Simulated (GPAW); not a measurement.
# C K ELNES/XANES of Sc3OsC4 (Immm) from DFT

What does one-electron theory with a core hole give for the C K edge of Sc3OsC4 (Immm)?

Program: GPAW 26.7.0. Level of theory: X-ray absorption from dipole matrix elements to empty bands, plane-wave PAW LDA, without spin-orbit coupling. Results are calculated unless marked as measured.

## 1. Starting point

The structure is orthorhombic, space group Immm (No. 71). The conventional cell has a = 3.327 Å, b = 4.479 Å, c = 12.357 Å, α = 90.00°, β = 90.00°, γ = 90.00°. Os has 4 C at 2.20 Å nearest. Nearest to Sc lie 6 C at 2.34 to 2.38 Å. Nearest to Sc lie 8 C at 2.41 Å. Nearest to C lie 1 C at 1.45 Å and 1 Os at 2.20 Å and 5 Sc at 2.34 to 2.41 Å. Farther neighbours are not listed.

## 2. Ground state of the crystal

A plain self-consistent run shows whether there is a gap, which decides the set-up of the core-hole run.

Contents of scf.py:

```python
import numpy as np
from ase import Atoms
from ase.parallel import parprint, paropen
from gpaw import GPAW, PW, FermiDirac, Mixer, MixerDif, setup_paths
from gpaw.test import gen
setup_paths.insert(0, '.')
gen('C', name='nch1s', xcname='LDA', corehole=(1, 0, 0), write_xml=True)
from gpaw.mpi import world
world.barrier()

atoms = Atoms('OsSc3C4',
    cell=[[-1.66355, 2.2397, 6.1785],
     [1.66355, -2.2397, 6.1785],
     [1.66355, 2.2397, -6.1785]],
    scaled_positions=[[0, 0.5, 0.5],
     [0.80904, 0.80904, 0],
     [0.19096, 0.19096, 0],
     [0.5, 0, 0.5],
     [0.79001, 0.62861, 0.1614],
     [0.46721, 0.62861, 0.8386],
     [0.20999, 0.37139, 0.8386],
     [0.53279, 0.37139, 0.1614]],
    pbc=True)
atoms.calc = calc = GPAW(legacy_gpaw=True, mode=PW(430, force_complex_dtype=True), xc='LDA', setups={4: 'nch1s'},
    kpts={'size': (8, 8, 8), 'gamma': True}, occupations=FermiDirac(0.05),
    charge=0, mixer=Mixer(0.1, 5, 50), maxiter=150,
    convergence={'density': 0.0001, 'eigenstates': 1e-6}, txt='scf.txt')
energy = atoms.get_potential_energy() + calc.get_reference_energy()
ef = calc.get_fermi_level()
out = dict(energy=energy, fermi=ef, forces=atoms.get_forces().tolist())
parprint(f'all-electron energy {energy:.4f} eV, Fermi level {ef:.4f} eV')
ev = np.array([[calc.get_eigenvalues(k, s) for k in range(len(calc.get_ibz_k_points()))] for s in range(calc.get_number_of_spins())])
out['homo'], out['lumo'], out['counts'] = ev[ev < ef].max(), ev[ev > ef].min(), sorted(set((ev < ef).sum((0, 2)).tolist()))
out['filled'] = (ev[:, 0] < ef).sum(1).tolist()
import json
with paropen('out.json', 'w') as f:
    json.dump(out, f)
```

Run with:

```
> OMP_NUM_THREADS=1 mpirun -n 4 gpaw python scf.py
```

Numbers of over 12 decimals in the logs are rounded to 6 here.

The program printed:

```text
Input parameters:
  convergence: {density: 0.0001,
                eigenstates: 1e-06}
  kpts: {gamma: True,
         size: (8, 8, 8)}
  maxiter: 150
  mixer: {backend: pulay,
          beta: 0.1,
          method: separate,
          nmaxold: 5,
          weight: 50}
  mode: {ecut: 430.0,
         force_complex_dtype: True,
         name: pw}
  occupations: {fixmagmom: False,
                name: fermi-dirac,
                width: 0.05}
  setups: {4: nch1s}

Initialize ...

[... PAW data sets ...]

Reference energy: -534957.246248  # eV

Spin-paired calculation

[... convergence settings ...]
Symmetries present (total): 2
  [... symmetry matrices ...]

512 k-points: 8 x 8 x 8 Monkhorst-Pack grid + [1/16,1/16,1/16]
150 k-points in the irreducible part of the Brillouin zone
       k-points in crystal coordinates                weights
   0:     0.00000000    0.00000000    0.00000000          1/512
   1:     0.00000000    0.12500000   -0.12500000          2/512
   2:     0.00000000    0.25000000   -0.25000000          2/512
   3:     0.00000000    0.37500000   -0.37500000          2/512
   4:     0.00000000    0.50000000    0.50000000          1/512
   5:     0.12500000   -0.37500000    0.25000000          4/512
   6:     0.12500000   -0.37500000    0.37500000          2/512
   7:     0.12500000   -0.25000000    0.12500000          4/512
   8:     0.12500000   -0.25000000    0.25000000          2/512
   9:     0.12500000   -0.12500000   -0.12500000          2/512
          ...
 149:     0.50000000    0.50000000    0.50000000          1/512

Wave functions: Plane wave expansion
  Cutoff energy: 430.000 eV
  Number of coefficients (min, max): 1840, 1893
  Pulay-stress correction: 0.000000 eV/Ang^3 (de/decut=0.000000)
  Using FFTW library
  Wavefunction extrapolation:
    Improved wavefunction reuse through dual PAW basis

Occupation numbers: Fermi-Dirac:
  width: 0.0500  # eV

Eigensolver
   Davidson(niter=2)

Densities:
  Coarse grid: 35*35*35 grid
  Fine grid: 70*70*70 grid
  Total Charge: 0.000000

Density mixing:
  Method: separate
  Backend: pulay
  Linear mixing parameter: 0.1
  old densities: 5
  Width of damping distribution: 1.1
  Damping of long wavelength oscillations: 50

[... Hamiltonian set-up ...]
Number of atoms: 8
Number of atomic orbitals: 67
Number of bands in calculation: 42
Number of valence electrons: 63
Bands to converge: occupied

... initialized

Initializing position-dependent things.

Density initialized from atomic densities
Creating initial wave functions:
  42 bands from LCAO basis set

       Sc

        C

        C

       Sc   C

         Sc
           Os
            C

Atomic positions and initial magnetic moments

Positions:
   0 Os     1.663550    0.000000    0.000000    ( 0.0000,  0.0000,  0.0000)
   1 Sc     0.000000    0.000000    9.997307    ( 0.0000,  0.0000,  0.0000)
   2 Sc     0.000000    0.000000    2.359693    ( 0.0000,  0.0000,  0.0000)
   3 Sc     0.000000    2.239700    0.000000    ( 0.0000,  0.0000,  0.0000)
   4 C      0.000000    0.722975    7.767734    ( 0.0000,  0.0000,  0.0000)
   5 C      1.663550    1.516725    1.589234    ( 0.0000,  0.0000,  0.0000)
   6 C      1.663550    1.516725   -1.589234    ( 0.0000,  0.0000,  0.0000)
   7 C     -0.000000    0.722975    4.589266    ( 0.0000,  0.0000,  0.0000)

Unit cell:
           periodic     x           y           z      points  spacing
  1. axis:    yes   -1.663550    2.239700    6.178500    35     0.1203
  2. axis:    yes    1.663550   -2.239700    6.178500    35     0.0918
  3. axis:    yes    1.663550    2.239700   -6.178500    35     0.0763

  Lengths:   6.779197   6.779197   6.779197
  Angles:  151.590187 141.416518  48.603397

Effective grid spacing dv^(1/3) = 0.1290

iter:   1   -76.574263
iter:   2   -74.693868   -0.01  -1.08
iter:   3   -72.646838   -0.05  -1.19
iter:   4   -72.767685   -0.33  -1.45
iter:   5   -72.901080   -0.72  -1.59
iter:   6   -73.306969   -1.03  -1.64
iter:   7   -72.980550   -0.74  -1.68
iter:   8   -72.994053   -1.23  -2.15
iter:   9   -72.975057c  -1.83  -2.25
iter:  10   -72.974864c  -2.12  -2.47
iter:  11   -72.970565c  -2.54  -2.61
iter:  12   -72.970365c  -3.02  -2.95
iter:  13   -72.970482c  -3.39  -3.12
iter:  14   -72.970476c  -3.75  -3.26
iter:  15   -72.970527c  -4.02  -3.43
iter:  16   -72.970540c  -4.28  -3.66
iter:  17   -72.970534c  -4.45  -3.85
iter:  18   -72.970546c  -4.83  -4.03c
iter:  19   -72.970554c  -5.09  -4.18c
iter:  20   -72.970555c  -5.29  -4.26c
iter:  21   -72.970559c  -5.56  -4.34c
iter:  22   -72.970559c  -5.79  -4.60c
iter:  23   -72.970559c  -6.05c -4.91c

Converged after 23 iterations.

Dipole moment: (0.000000, 0.000000, 0.000000) |e|*Ang

Energy contributions relative to reference atoms: (reference = -534957.246248)

Kinetic:        +33.470528
Potential:      -33.599467
External:        +0.000000
XC:             -73.018023
Entropy (-ST):   -0.019844
Local:           +0.186325
SIC:             +0.000000
--------------------------
Free energy:    -72.980481
Extrapolated:   -72.970559

Showing only first 2 kpts
 Kpt  Band  Eigenvalues  Occupancy
  0    29      8.77974    2.00000
  0    30     10.11345    0.00207
  0    31     10.23306    0.00019
  0    32     10.47792    0.00000

  1    29      8.44769    2.00000
  1    30      9.64728    1.84157
  1    31     10.08570    0.00361
  1    32     10.29793    0.00005

Fermi level: 9.76993

No gap
No difference between direct/indirect transitions

Forces in eV/Ang:
  0 Os    0.00000    0.00000    0.00000
  1 Sc    0.00000    0.00000    0.06110
  2 Sc    0.00000   -0.00000   -0.06110
  3 Sc    0.00000    0.00000   -0.00000
  4 C     0.00000   -0.18756   -0.30766
  5 C     0.00000    0.18756   -0.30766
  6 C     0.00000    0.18756    0.30766
  7 C     0.00000   -0.18756    0.30766
Scalar-relativistic atomic LDA calculation for C (Carbon, Z=6)
Core hole in 1s state (1s occupation: 2.0)
300 radial gridpoints.
|------------------------------------------------|
|------------------------------------------------|
[... the atom generator's iteration count ...]

Energy contributions:
-------------------------
Kinetic:      +37.233774
XC:            -4.729621
Potential:    -69.944456
-------------------------
Total:        -37.440303

state      eigenvalue         ekin         rmax
-----------------------------------------------
1s^2.0 :    -9.951671    15.733548        0.175
2s^2.0 :    -0.501207     1.649369        1.216
2p^2.0 :    -0.198967     1.233970        1.191
-----------------------------------------------
(units: Bohr and Hartree)

Generating PAW setup
Kinetic energy of the core from tauc = 31.481335
Cutoffs:
rc(s)=1.200
rc(p)=1.200
rc(d)=1.200
rc(vbar)=1.080
rc(comp)=1.200
rc(nct)=1.200

Kinetic energy of the core states: 31.467096
Charge: 0.0
Core electrons: 2.0
Valence electrons: 4.0
Pseudo-core charge: 0.032813
Shape function alpha=6.944
Pseudo-electron charge 4.032078
state    eigenvalue         norm
--------------------------------
2s(2) :    -0.501207     1.045313
*s    :     0.498793
2p(2) :    -0.198967     0.954320
*p    :     0.801033
*d    :     0.000000
--------------------------------

Diagonalizing with gridspacing h=0.050

state   all-electron     PAW
-------------------------------
2s:      -0.501207    -0.501829
2p:      -0.198967    -0.199729
*d:                    0.045938
*f:                    0.074849
-------------------------------
all-electron energy -535030.2168 eV, Fermi level 9.7699 eV
```

The job ended after 3 min (4 MPI ranks of Intel Xeon Platinum 8488C (Sapphire Rapids), shared host; peak memory 0.37 GiB; 12 min of CPU time).

The mesh shows no gap, so the system is treated as a metal and the core electron is put at the Fermi level (neutral cell).

## 3. Reference energy of the supercell

The photon energy needs a difference of total energies, so the cell and mesh of the coming hole run are first run without a hole.

Changes to scf.py since step 2:

```diff
@@ -10,17 +10,25 @@
 
-atoms = Atoms('OsSc3C4',
-    cell=[[-1.66355, 2.2397, 6.1785],
-     [1.66355, -2.2397, 6.1785],
-     [1.66355, 2.2397, -6.1785]],
-    scaled_positions=[[0, 0.5, 0.5],
-     [0.80904, 0.80904, 0],
-     [0.19096, 0.19096, 0],
-     [0.5, 0, 0.5],
-     [0.79001, 0.62861, 0.1614],
-     [0.46721, 0.62861, 0.8386],
-     [0.20999, 0.37139, 0.8386],
-     [0.53279, 0.37139, 0.1614]],
+atoms = Atoms('Os2Sc6C8',
+    cell=[[3.3271, -4.4794, 0],
+     [3.3271, 4.4794, 0],
+     [-1.66355, 2.2397, 6.1785]],
+    scaled_positions=[[0.25, 0.25, 0],
+     [0.75, 0.75, 0],
+     [0.80904, 0, 0.61808],
+     [0.30904, 0.5, 0.61808],
+     [0.19096, 0, 0.38192],
+     [0.69096, 0.5, 0.38192],
+     [0.75, 0.25, 0],
+     [0.25, 0.75, 0],
+     [0.54791, 0.0807, 0.25722],
+     [0.04791, 0.5807, 0.25722],
+     [0.20931, 0.4193, 0.25722],
+     [0.70931, 0.9193, 0.25722],
+     [0.95209, 0.4193, 0.74278],
+     [0.45209, 0.9193, 0.74278],
+     [0.29069, 0.0807, 0.74278],
+     [0.79069, 0.5807, 0.74278]],
     pbc=True)
-atoms.calc = calc = GPAW(legacy_gpaw=True, mode=PW(430, force_complex_dtype=True), xc='LDA', setups={4: 'nch1s'},
-    kpts={'size': (8, 8, 8), 'gamma': True}, occupations=FermiDirac(0.05),
+atoms.calc = calc = GPAW(legacy_gpaw=True, mode=PW(430, force_complex_dtype=True), xc='LDA', setups={8: 'nch1s'},
+    kpts={'size': (4, 3, 4), 'gamma': True}, occupations=FermiDirac(0.1),
     charge=0, mixer=Mixer(0.1, 5, 50), maxiter=150,
```

The program printed:

```text
Input parameters:
  convergence: {density: 0.0001,
                eigenstates: 1e-06}
  kpts: {gamma: True,
         size: (4, 3, 4)}
  maxiter: 150
  mixer: {backend: pulay,
          beta: 0.1,
          method: separate,
          nmaxold: 5,
          weight: 50}
  mode: {ecut: 430.0,
         force_complex_dtype: True,
         name: pw}
  occupations: {fixmagmom: False,
                name: fermi-dirac,
[...]
2s(2) :    -0.501207     1.045313
*s    :     0.498793
2p(2) :    -0.198967     0.954320
*p    :     0.801033
*d    :     0.000000
--------------------------------

Diagonalizing with gridspacing h=0.050

state   all-electron     PAW
-------------------------------
2s:      -0.501207    -0.501829
2p:      -0.198967    -0.199729
*d:                    0.045938
*f:                    0.074849
-------------------------------
all-electron energy -1070060.3892 eV, Fermi level 9.7933 eV
[key lines of the parts left out:]
Converged after 25 iterations.
Dipole moment: (0.000000, -0.000000, -0.000000) |e|*Ang
Free energy:   -145.998378
Fermi level: 9.79327
```

Elapsed: 82 s, on 4 MPI ranks; peak memory 0.33 GiB.

Reference energy: -1070060.389 eV with the cores included.

(Continued in part 2 of 3.)

[Banner, clock and machine lines of the logs are left out without a mark of their own.]

[Logs are printed without paths, hosts, clocks, repeated set-up lines and the standing remarks that a program may print on its own settings, such as how far it seeks lower states.]

[Hosts, paths, dates, database ids (printed as entryN), source tags and the programs' standing remarks are cut or masked in the printed files.]

[Lists of maxima count a maximum above −3 eV only where it reaches 4 % of the highest in the window and stands out from its surroundings by 2 % of it (1.5 % where it reaches 55 %); shoulders and weaker maxima are passed over, and of the rest the first, up to two pre-edge ones and the few strongest are named.]
